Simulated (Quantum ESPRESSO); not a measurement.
Entries from a set of simulations; values are calculated unless marked as measured.

## CdS (Hawleyite): Raman and infrared activity

Symmetry: F-43m, No. 216, cubic system. Conventional cell: a = 5.760 Å, b = 5.760 Å, c = 5.760 Å, α = 90.00°, β = 90.00°, γ = 90.00°. Cd has 4 S at 2.49 Å nearest. Nearest to S lie 4 Cd at 2.49 Å. Farther neighbours and most contacts between anions are not listed.

* method: DFT LDA, scalar-relativistic, plane waves, PseudoDojo norm-conserving pseudopotentials
* program: Quantum ESPRESSO 8.0 development, patched
* settings of one run: cutoff 102 Ry, 8×8×8 k-mesh, fixed occupations, response threshold 1.00e-18, field response on, Raman on, q point (0, 0, 0)
* notes: The field response is not converged in its k mesh. ε∞, the Born charges and what follows from them are probably not converged in the k mesh. These are harmonic frequencies at zero temperature: anharmonic shifts and linewidths and thermal expansion are left out.
* space group after relaxation: F-43m
* volume per atom: 23.9 Å³
* gap on the k-mesh: 0.942 eV
* highest optical zone-centre mode (no LO-TO term): 243.9 cm⁻¹
* highest mode moved by the LO-TO term (probably not converged in the k mesh): 292.7 cm⁻¹
* mean high-frequency dielectric constant (probably not converged in the k mesh): 7.43
* largest Born charge in size (third of the trace) (probably not converged in the k mesh): 2.18 e
* mean static dielectric constant (probably not converged in the k mesh): 10.7
* imaginary optical modes at the zone centre (no q mesh in this session): none

The largest Raman activity of CdS (Hawleyite) lies at 244 cm⁻¹ and the strongest infrared line at 244 cm⁻¹ (transverse modes). At the LDA level the optical modes of CdS (Hawleyite) at the zone centre (no LO-TO term) lie at 244 cm⁻¹.

Wall times in the study that this comes from, which may hold more runs than are used here (LDA, CdS, 2 atoms), on shared hosts:

| program | run | k-mesh | cutoff | hardware | runs | wall time |
| --- | --- | --- | --- | --- | --- | --- |
| Quantum ESPRESSO's pw.x | SCF | 6×6×6 | 102 Ry | 4 MPI ranks of Intel Xeon at 2.70GHz | 1 | 8.6 s |
| Quantum ESPRESSO's pw.x | cell relaxation | 8×8×8 | 122 Ry | 4 MPI ranks of Intel Xeon at 2.70GHz | 1 | 1.7 min |
| Quantum ESPRESSO's pw.x | SCF | 8×8×8 | 102 Ry | 4 MPI ranks of Intel Xeon at 2.70GHz | 1 | 14 s |
| Quantum ESPRESSO's ph.x | phonons by linear response | 8×8×8 | 102 Ry | 4 MPI ranks of Intel Xeon at 2.70GHz | 1 | 22 min |
| Quantum ESPRESSO's dynmat.x | zone-centre modes, IR and Raman | 8×8×8 | 102 Ry | 1 thread of Intel Xeon at 2.70GHz | 2 | 0.71 to 0.75 s each |
| Quantum ESPRESSO's dynmat.x | zone-centre modes, IR and Raman (altered settings) | 8×8×8 | 102 Ry | 1 thread of Intel Xeon at 2.70GHz | 1 | 0.69 s |

Each time is that of one step. Some steps read the files of earlier runs, which need not all be listed here.

[Hosts, paths, dates, database ids (printed as entryN), source tags and the programs' standing remarks are cut or masked in the printed files.]
